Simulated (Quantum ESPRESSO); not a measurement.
## Angle-resolved view of monolayer MgCl2

Wanted: the bands by layer, the work function or ionisation potential, and valence spectra of monolayer MgCl2.

Program: Quantum ESPRESSO 7.5. Level of theory: DFT, PBEsol, plane waves, ultrasoft GBRV pseudopotentials, scalar-relativistic. Results are calculated unless marked as measured.

Most raw output is cut from this account.

## Step 1: The structure

The cell holds 3 atoms: 2 Cl and 1 Mg. Its edges and angles: a = 3.933 Å, b = 3.933 Å, c = 17.662 Å, α = 90.0°, β = 90.0°, γ = 90.0°. It derives from MgCl2. How the cell was made: sheets cut from a layered crystal; 1 sheet. Regions: L1, 1 atom (1 Cl); L2, 1 atom (1 Mg); L3, 1 atom (1 Cl). Vacuum lies along c.

## Step 2: Relaxation

The cut or typed positions aren't at rest, and spectra shift with geometry, so the relaxation comes first. A dispersion term is on.

relax.in

```
&control
  calculation = 'relax'
  prefix = 'pes'
  outdir = './tmp'
  pseudo_dir = './pp'
  tprnfor = .true.
  nstep = 45
  forc_conv_thr = 0.00117
/
&system
  ibrav = 0
  nat = 3
  ntyp = 2
  ecutwfc = 40.0
  ecutrho = 200.0
  occupations = 'smearing'
  nbnd = 20
  smearing = 'fd'
  degauss = 0.00147
  vdw_corr = 'dft-d3'
  dftd3_version = 4
/
&electrons
  conv_thr = 1.8e-08
  mixing_beta = 0.3
  electron_maxstep = 120
  mixing_mode = 'local-TF'
/
&ions
/
ATOMIC_SPECIES
Cl 35.4500 cl_pbesol_v1.4.uspp.F.UPF
Mg 24.3050 mg_pbesol_v1.4.uspp.F.UPF
CELL_PARAMETERS angstrom
 3.933483000 0.000000000 0.000000000
 0.000000000 3.933483000 0.000000000
 0.000000000 0.000000000 17.661942905
ATOMIC_POSITIONS crystal
Cl 0.000000000 0.500000000 0.575358156
Mg 0.500000000 0.500000000 0.500000000
Cl 0.500000000 0.000000000 0.424641844
K_POINTS automatic
6 6 1 0 0 0
```

On the command line:

```sh
> OMP_NUM_THREADS=1 mpirun -n 4 pw.x -nk 4 -in relax.in > relax.out
```

Elapsed: 1.7 min, on 4 MPI ranks of Intel Xeon Platinum 8259CL at 2.50GHz (Skylake/Cascade Lake), shared host.

Relaxation path:

| step | energy less that of the first step (eV) | largest force (eV/Å) |
| --- | --- | --- |
| 1 | 0.0000 | 0.1365 |
| 2 | -0.0007 | 0.1226 |
| 3 | -0.0014 | 0.1068 |
| 4 | -0.0023 | 0.0837 |
| 5 | -0.0032 | 0.0488 |
| 6 | -0.0037 | 0.0001 |

The atoms that moved most (Å):

| atom | dx | dy | dz | length |
| --- | --- | --- | --- | --- |
| Cl3 | 0.000 | 0.000 | 0.027 | 0.027 |
| Cl1 | 0.000 | 0.000 | -0.027 | 0.027 |

Final coordinates:

```
CELL_PARAMETERS angstrom
3.93348 0.00000 0.00000
0.00000 3.93348 0.00000
0.00000 0.00000 17.66195
ATOMIC_POSITIONS crystal
Cl 0.00000 0.50000 0.57382
Mg 0.50000 0.50000 0.50000
Cl 0.50000 0.00000 0.42618
```

Numbers from this step:

```yaml
free_energy: -2611.2991 eV
fermi_energy: -4.083 eV
gap_on_the_k_mesh: 5.282 eV
```

The relaxation ends 1.2 meV an atom lower, with a largest force of 1.1e-4 eV/Å.

## Step 3: Self-consistent run

The self-consistent run comes first.

scf.in

```
&control
  calculation = 'scf'
  prefix = 'pes'
  outdir = './tmp'
  pseudo_dir = './pp'
  tprnfor = .true.
/
&system
  ibrav = 0
  nat = 3
  ntyp = 2
  ecutwfc = 40.0
  ecutrho = 200.0
  occupations = 'smearing'
  nbnd = 20
  smearing = 'fd'
  degauss = 0.00147
/
&electrons
  conv_thr = 1.8e-08
  mixing_beta = 0.3
  electron_maxstep = 120
  mixing_mode = 'local-TF'
/
ATOMIC_SPECIES
Cl 35.4500 cl_pbesol_v1.4.uspp.F.UPF
Mg 24.3050 mg_pbesol_v1.4.uspp.F.UPF
CELL_PARAMETERS angstrom
 3.933483200 0.000000000 0.000000000
 0.000000000 3.933483200 0.000000000
 0.000000000 0.000000000 17.661945330
ATOMIC_POSITIONS crystal
Cl 0.000000000 0.500000000 0.573817390
Mg 0.500000000 0.500000000 0.500000000
Cl 0.500000000 0.000000000 0.426182610
K_POINTS automatic
8 8 1 0 0 0
```

On the command line:

```sh
> OMP_NUM_THREADS=1 mpirun -n 4 pw.x -nk 4 -in scf.in > scf.out
```

Elapsed: 30 s, on 4 MPI ranks.

This step gave:

| Quantity | Value |
| --- | --- |
| free energy | -2611.0301 eV |
| Fermi energy | -4.082 eV |

## Step 4: Planar potential and vacuum level

pp.x writes the bare plus Hartree potential and average.x takes its planar mean, whose flat part in the vacuum is the vacuum level.

pp.in

```
&inputpp
  prefix = 'pes'
  outdir = './tmp'
  filplot = 'v.dat'
  plot_num = 11
/
```

average.in

```
1
v.dat
1.0
400
3
3.779
```

On the command line:

```sh
> OMP_NUM_THREADS=1 pp.x -in pp.in > pp.out
> OMP_NUM_THREADS=1 average.x < average.in > average.out
```

Run time: 4.1 s. Hardware: 1 MPI rank.

Numbers from this step:

| Item | Value |
| --- | --- |
| ionisation potential, upper face | 8.047 eV |
| upper vacuum level less the lowest empty level (Kohn–Sham affinity) | 2.765 eV |
| ionisation potential, lower face | 8.047 eV |

From the valence-band maximum. Table of planar mean, electrostatic potential by z:

| z (Å) | planar mean, electrostatic potential (eV) |
| --- | --- |
| 0.0 | 8.05 |
| 0.5 | 8.05 |
| 1.0 | 8.05 |
| 1.5 | 8.05 |
| 2.0 | 8.05 |
| 2.5 | 8.05 |
| 3.0 | 8.05 |
| 3.5 | 8.05 |
| 4.0 | 8.05 |
| 4.5 | 8.05 |
| 5.0 | 8.04 |
| 5.5 | 8.01 |
| 6.0 | 7.88 |
| 6.5 | 7.10 |
| 7.0 | 3.00 |
| 7.5 | -4.76 |
| 8.0 | -0.522 |
| 8.5 | -0.316 |
| 9.0 | -1.37 |
| 9.5 | 0.752 |
| 10.0 | -4.53 |
| 10.5 | 0.0202 |
| 11.0 | 6.41 |
| 11.5 | 7.75 |
| 12.0 | 7.99 |
| 12.5 | 8.04 |
| 13.0 | 8.04 |
| 13.5 | 8.05 |
| 14.0 | 8.05 |
| 14.5 | 8.05 |
| 15.0 | 8.05 |
| 15.5 | 8.05 |
| 16.0 | 8.05 |
| 16.5 | 8.05 |
| 17.0 | 8.05 |
| 17.5 | 8.05 |

## Step 5: Projected DOS and spectra

projwfc.x splits the states by atom and shell, which the spectra need, since each shell has its own cross section.

projwfc.in

```
&projwfc
  prefix = 'pes'
  outdir = './tmp'
  filpdos = 'pes'
  ngauss = 0
  degauss = 0.00882
  DeltaE = 0.05
  Emin = -34.08
  Emax = 7.92
/
```

On the command line:

```sh
> OMP_NUM_THREADS=1 mpirun -n 4 projwfc.x -in projwfc.in > projwfc.out
```

Run time: 1.8 s. Hardware: 4 MPI ranks.

This step gave:

```yaml
zero_of_energy: valence-band maximum
gap_from_the_dos_mesh: 5.282 eV
share_of_occupied_states_in_no_projected_shell: 0.0088 of the occupied states in the window
```

The DOS has structure finer than the step of the table below, so its rows give means over 1 eV, whole bins alone (the curve runs from -14.8 to 9.82 eV). Peaks (eV: height): total -12.6: 11.7, -1.4: 7.86, -0.8: 8.51, -0.1: 6.63; Cl 3p -2.7: 2.9, -1.4: 7.67, -0.8: 8.38, -0.1: 6.6; Cl 3s -12.6: 11.4; Mg 3s -2.7: 0.640, 6.5: 0.713, 7.0: 0.966, 8.4: 0.748; Mg 3p* 8.0: 4.54, 8.4: 5.07, 9.1: 4.26, 9.7: 5.88.

* holds the states left over by the projection beside any projected weight of its own. The DOS by E, zero at the valence-band maximum; means over each step; values in states/eV/cell:

| E (eV) | total | Cl 3p | Cl 3s | Mg 3s | Mg 3p* |
| --- | --- | --- | --- | --- | --- |
| -14 | 0 | 0 | 0 | 0 | 0 |
| -13 | 3.49 | 0.00934 | 3.29 | 0.180 | 0.00126 |
| -12 | 0.514 | 0.00108 | 0.508 | 0.00366 | 2.4e-4 |
| -11 | 0 | 0 | 0 | 0 | 0 |
| -10 | 0 | 0 | 0 | 0 | 0 |
| -9 | 0 | 0 | 0 | 0 | 0 |
| -8 | 0 | 0 | 0 | 0 | 0 |
| -7 | 0 | 0 | 0 | 0 | 0 |
| -6 | 0 | 0 | 0 | 0 | 0 |
| -5 | 0 | 0 | 0 | 0 | 0 |
| -4 | 0 | 0 | 0 | 0 | 0 |
| -3 | 1.08 | 0.863 | 0.0149 | 0.193 | 0.00971 |
| -2 | 2.62 | 2.41 | 0.0327 | 0.128 | 0.0481 |
| -1 | 5.25 | 5.15 | 0.0109 | 0.0103 | 0.0760 |
| 0 | 3.05 | 3.04 | 0.00101 | 7.6e-4 | 0.0130 |
| 1 | 0 | 0 | 0 | 0 | 0 |
| 2 | 0 | 0 | 0 | 0 | 0 |
| 3 | 0 | 0 | 0 | 0 | 0 |
| 4 | 0 | 0 | 0 | 0 | 0 |
| 5 | 0.0624 | 0.00707 | 0.00807 | 0.0424 | 0.00488 |
| 6 | 0.514 | 0.0635 | 0.0481 | 0.313 | 0.0895 |
| 7 | 1.96 | 0.136 | 0.0512 | 0.544 | 1.23 |
| 8 | 3.27 | 0.107 | 0.0143 | 0.282 | 2.87 |
| 9 | 3.40 | 0.0659 | 0.00836 | 0.140 | 3.18 |

This run's widths, added to any smearing of the DOS itself: Gaussian 0.45 eV, Lorentzian 0.2 eV plus 0.03 an eV of depth. The intensity by binding energy, zero at the valence-band maximum; values in % of the maximum within 13 eV:

| binding energy (eV) | 21.2 eV | 100 eV | 1486.7 eV | 5950 eV | 9251.7 eV |
| --- | --- | --- | --- | --- | --- |
| -1 | 2.96 | 3.00 | 1.56 | 0.512 | 0.366 |
| 0 | 64.6 | 64.5 | 32.5 | 9.62 | 6.44 |
| 1 | 87.9 | 88.1 | 44.6 | 13.4 | 9.05 |
| 2 | 42.1 | 43.0 | 22.8 | 7.70 | 5.59 |
| 3 | 15.0 | 15.6 | 8.63 | 3.19 | 2.41 |
| 4 | 1.54 | 1.66 | 0.990 | 0.436 | 0.358 |
| 5 | 0.689 | 0.810 | 0.566 | 0.320 | 0.285 |
| 6 | 0.405 | 0.555 | 0.478 | 0.334 | 0.313 |
| 7 | 0.269 | 0.472 | 0.508 | 0.412 | 0.399 |
| 8 | 0.192 | 0.489 | 0.642 | 0.574 | 0.564 |
| 9 | 0.145 | 0.625 | 0.955 | 0.903 | 0.896 |
| 10 | 0.113 | 1.02 | 1.73 | 1.69 | 1.69 |
| 11 | 0.0908 | 2.47 | 4.42 | 4.38 | 4.38 |
| 12 | - | 16.0 | 29.3 | 29.3 | 29.3 |
| 13 | - | 36.8 | 67.4 | 67.4 | 67.4 |
| 14 | - | 3.85 | 7.01 | 6.98 | 6.98 |

Maxima picked by a test of local sharpness, so broad peaks and shoulders can be missing; peaks within 0.45 eV of a curve's cut are left out. Valence peaks, by row:

| photon energy (eV) | binding energy (eV) | height (% of the maximum within 13 eV) | main shell | its share (%) |
| --- | --- | --- | --- | --- |
| 21.2 | 2.501 | 31.63 | Cl 3p | 99.22 |
| 21.2 | 1.401 | 95.3 | Cl 3p | 99.93 |
| 21.2 | 0.6512 | 100 | Cl 3p | 99.98 |
| 100 | 12.65 | 54.45 | Cl 3s | 98.64 |
| 100 | 2.501 | 32.96 | Cl 3p | 94.95 |
| 100 | 1.401 | 95.72 | Cl 3p | 99.21 |
| 100 | 0.6512 | 100 | Cl 3p | 99.69 |
| 1487 | 12.65 | 100 | Cl 3s | 99.25 |
| 1487 | 2.501 | 18.13 | Cl 3p | 86.79 |
| 1487 | 1.401 | 48.74 | Cl 3p | 97.99 |
| 1487 | 0.6512 | 50.51 | Cl 3p | 99.25 |
| 5950 | 12.65 | 100 | Cl 3s | 99.49 |
| 5950 | 1.451 | 14.92 | Cl 3p | 93.43 |
| 5950 | 0.7012 | 15.04 | Cl 3p | 97.49 |
| 9252 | 12.65 | 100 | Cl 3s | 99.54 |
| 9252 | 1.451 | 10.22 | Cl 3p | 90.56 |
| 9252 | 0.7012 | 10.11 | Cl 3p | 96.31 |

Shapes are the site's partial DOS without matrix elements, which overweights lines from ligand s bands. The intensity by emission energy less the core level's binding energy, zero at the valence-band maximum; read off at these points; values in % of the unpolarised maximum:

| emission energy less the core level's binding energy (eV) | Cl K-beta | Cl K-beta, E along x | Cl K-beta, E along y | Cl K-beta, E along z | Cl L2,3 | Mg L2,3 |
| --- | --- | --- | --- | --- | --- | --- |
| -14.50 | 0.183 | 0.176 | 0.176 | 0.199 | 2.70 | 1.26 |
| -14.00 | 0.208 | 0.192 | 0.192 | 0.240 | 5.36 | 2.71 |
| -13.50 | 0.252 | 0.215 | 0.215 | 0.329 | 15.8 | 10.2 |
| -13.00 | 0.330 | 0.247 | 0.247 | 0.498 | 65.2 | 43.8 |
| -12.50 | 0.362 | 0.270 | 0.270 | 0.548 | 90.5 | 34.7 |
| -12.00 | 0.323 | 0.278 | 0.278 | 0.413 | 25.9 | 7.00 |
| -11.50 | 0.313 | 0.297 | 0.297 | 0.347 | 7.19 | 2.20 |
| -11.00 | 0.330 | 0.325 | 0.325 | 0.342 | 3.30 | 1.10 |
| -10.50 | 0.360 | 0.360 | 0.360 | 0.361 | 1.91 | 0.669 |
| -10.00 | 0.399 | 0.402 | 0.402 | 0.393 | 1.25 | 0.456 |
| -9.50 | 0.447 | 0.453 | 0.453 | 0.436 | 0.879 | 0.335 |
| -9.00 | 0.506 | 0.514 | 0.514 | 0.489 | 0.653 | 0.262 |
| -8.50 | 0.578 | 0.590 | 0.590 | 0.555 | 0.505 | 0.215 |
| -8.00 | 0.668 | 0.684 | 0.684 | 0.638 | 0.402 | 0.185 |
| -7.50 | 0.782 | 0.803 | 0.803 | 0.741 | 0.328 | 0.167 |
| -7.00 | 0.929 | 0.957 | 0.957 | 0.873 | 0.273 | 0.159 |
| -6.50 | 1.12 | 1.16 | 1.16 | 1.04 | 0.231 | 0.160 |
| -6.00 | 1.39 | 1.44 | 1.44 | 1.27 | 0.199 | 0.171 |
| -5.50 | 1.76 | 1.85 | 1.85 | 1.59 | 0.173 | 0.199 |
| -5.00 | 2.33 | 2.47 | 2.47 | 2.05 | 0.153 | 0.255 |
| -4.50 | 3.27 | 3.52 | 3.52 | 2.76 | 0.139 | 0.373 |
| -4.00 | 5.03 | 5.56 | 5.56 | 3.97 | 0.131 | 0.678 |
| -3.50 | 9.33 | 10.8 | 10.8 | 6.39 | 0.144 | 2.45 |
| -3.00 | 21.6 | 26.2 | 26.2 | 12.4 | 0.431 | 43.6 |
| -2.50 | 37.4 | 43.6 | 43.6 | 25.0 | 1.07 | 92.2 |
| -2.00 | 56.7 | 59.5 | 59.5 | 51.3 | 1.03 | 37.4 |
| -1.50 | 89.2 | 88.5 | 88.5 | 90.6 | 0.805 | 13.5 |
| -1.38 | 93.1 | 90.5 | 90.5 | 98.5 | 0.678 | 9.41 |
| -1.00 | 97.6 | 82.8 | 82.8 | 127 | 0.370 | 3.04 |
| -0.78 | 99.8 | 81.2 | 81.2 | 137 | 0.318 | 2.44 |
| -0.68 | 99.9 | 82.5 | 82.5 | 135 | 0.282 | 2.10 |
| -0.50 | 97.2 | 86.4 | 86.4 | 119 | 0.207 | 1.37 |
| 0.00 | 66.8 | 73.1 | 73.1 | 53.9 | 0.0979 | 0.432 |
| 0.50 | 25.3 | 28.2 | 28.2 | 19.6 | 0.0599 | 0.162 |
| 1.00 | 10.4 | 11.0 | 11.0 | 9.22 | 0.0519 | 0.118 |

Shapes are the site's partial DOS without matrix elements, which overweights lines from ligand s bands. Emission peaks, by row:

| line | energy (eV) | height (%) |
| --- | --- | --- |
| Cl K-beta | -0.7012 | 100 |
| Cl K-beta, E along x | -1.351 | 90.56 |
| Cl K-beta, E along x | -0.3512 | 88.42 |
| Cl K-beta, E along y | -1.351 | 90.56 |
| Cl K-beta, E along y | -0.3512 | 88.42 |
| Cl K-beta, E along z | -0.8012 | 137.1 |
| Cl L2,3 | -12.65 | 100 |
| Mg L2,3 | -12.8 | 51.59 |
| Mg L2,3 | -2.601 | 100 |

Recipe: projected DOS times atomic cross section and asymmetry factor (unpolarised light, 54.7° from the beam), occupied states only, a Lorentzian width of 0.2 eV growing by 0.03 eV per eV of binding energy, and a resolution of 0.45 eV. Each atom is damped by exp[−depth/(λ cos θ)], θ = 0° from the normal, λ from the universal curve. Curves are cut 10 eV under the photon energy, above any shell that the free atom's threshold puts out of reach, or at the lower edge of the window: 11.2 eV at 21.2 eV, 14.8 eV at 100 eV, 14.8 eV at 1486.7 eV, 14.8 eV at 5950 eV and 14.8 eV at 9251.7 eV. A star in tables and legends marks shells that hold the states left over by the projection (0.9 % of the filled ones), a stand-in for orbitals that the files don't project on. Matrix elements of the solid and inelastic losses aren't modelled, nor non-dipole terms, which matter above 3 keV.

Share of each shell in the spectrum's area (%), by photon energy:

| shell | 21.2 eV | 100 eV | 1486.7 eV | 5950 eV | 9251.7 eV |
| --- | --- | --- | --- | --- | --- |
| Cl 3s | 0.0 | 22.8 | 51.8 | 78.1 | 84.0 |
| Cl 3p | 99.9 | 76.4 | 47.2 | 20.8 | 14.9 |

Cross sections used, in Mb an electron:

| shell | 21.2 eV | 100 eV | 1486.7 eV | 5950 eV | 9251.7 eV |
| --- | --- | --- | --- | --- | --- |
| Cl 3s | - | 0.13 | 0.0012 | 4.5e-5 | 1.4e-5 |
| Cl 3p | 2.7 | 0.15 | 3.8e-4 | 4.0e-6 | 8.2e-7 |

## Step 6: Bands by layer

The bands are solved at chosen points on the fixed potential, and their plane-wave coefficients give each state's share by layer.

bands.in

```
&control
  calculation = 'bands'
  prefix = 'pes'
  outdir = './tmp'
  pseudo_dir = './pp'
  verbosity = 'high'
/
&system
  ibrav = 0
  nat = 3
  ntyp = 2
  ecutwfc = 40.0
  ecutrho = 200.0
  occupations = 'smearing'
  nbnd = 20
  smearing = 'fd'
  degauss = 0.00147
/
&electrons
  conv_thr = 1.8e-08
  mixing_beta = 0.3
  electron_maxstep = 120
  mixing_mode = 'local-TF'
  diago_full_acc = .true.
/
ATOMIC_SPECIES
Cl 35.4500 cl_pbesol_v1.4.uspp.F.UPF
Mg 24.3050 mg_pbesol_v1.4.uspp.F.UPF
CELL_PARAMETERS angstrom
 3.933483200 0.000000000 0.000000000
 0.000000000 3.933483200 0.000000000
 0.000000000 0.000000000 17.661945330
ATOMIC_POSITIONS crystal
Cl 0.000000000 0.500000000 0.573817390
Mg 0.500000000 0.500000000 0.500000000
Cl 0.500000000 0.000000000 0.426182610
K_POINTS crystal
48
 0.50000000 0.50000000 0.00000000 1
 0.47500000 0.47500000 0.00000000 1
 0.45000000 0.45000000 0.00000000 1
 0.42500000 0.42500000 0.00000000 1
 0.40000000 0.40000000 0.00000000 1
 0.37500000 0.37500000 0.00000000 1
 ! [... 40 more points ...]
 0.50000000 0.42857143 0.00000000 1
 0.50000000 0.46428571 0.00000000 1
```

On the command line:

```sh
> OMP_NUM_THREADS=1 mpirun -n 4 pw.x -nk 4 -in bands.in > bands.out
```

Wall time 33 s (4 MPI ranks).

A(k,E), total over k along the path and E. Zero: valence-band maximum.

Ten even steps from '0' (0.00 eV⁻¹) to '9' (3.97 eV⁻¹), each cell a mean:
```
664101312310001320133331000466
000000013113332023200000000000
000000000231013310000000000000
000000000002320000000000000000
000000000000000000000000000000
000000000000000000000000000000
000000000000000000000000000000
000000000000000000000000000000
000000000000000000000000000000
000000000000000000000000000000
000000000000000000000000000000
000001122334554333333332100000
444456778775556765555556765444
999876432235654456676665457899
445555567876567644444445666554
000123332100000233210000000000
333320000000000000133333333333
000000000000000000000000000000
000000000000000000000000000000
000000000000000000000000000000
000000000000000000000000000000
000000000000000000000000000000
```
Columns: k along the path (Å⁻¹) from 0 to 2.73; rows upwards: E (eV) from -6.20 to 7.20.

(Continued in part 2 of 2.)

[Logs are printed without paths, hosts, clocks, repeated set-up lines and the standing remarks that a program may print on its own settings, such as how far it seeks lower states.]

[Hosts, paths, dates, database ids (printed as entryN), source tags and the programs' standing remarks are cut or masked in the printed files.]

[Maps of the electrostatic potential energy from the unnamed code leave out the sawtooth potential of an applied field or a dipole correction, so their vacuum need not be flat; work functions include it.]
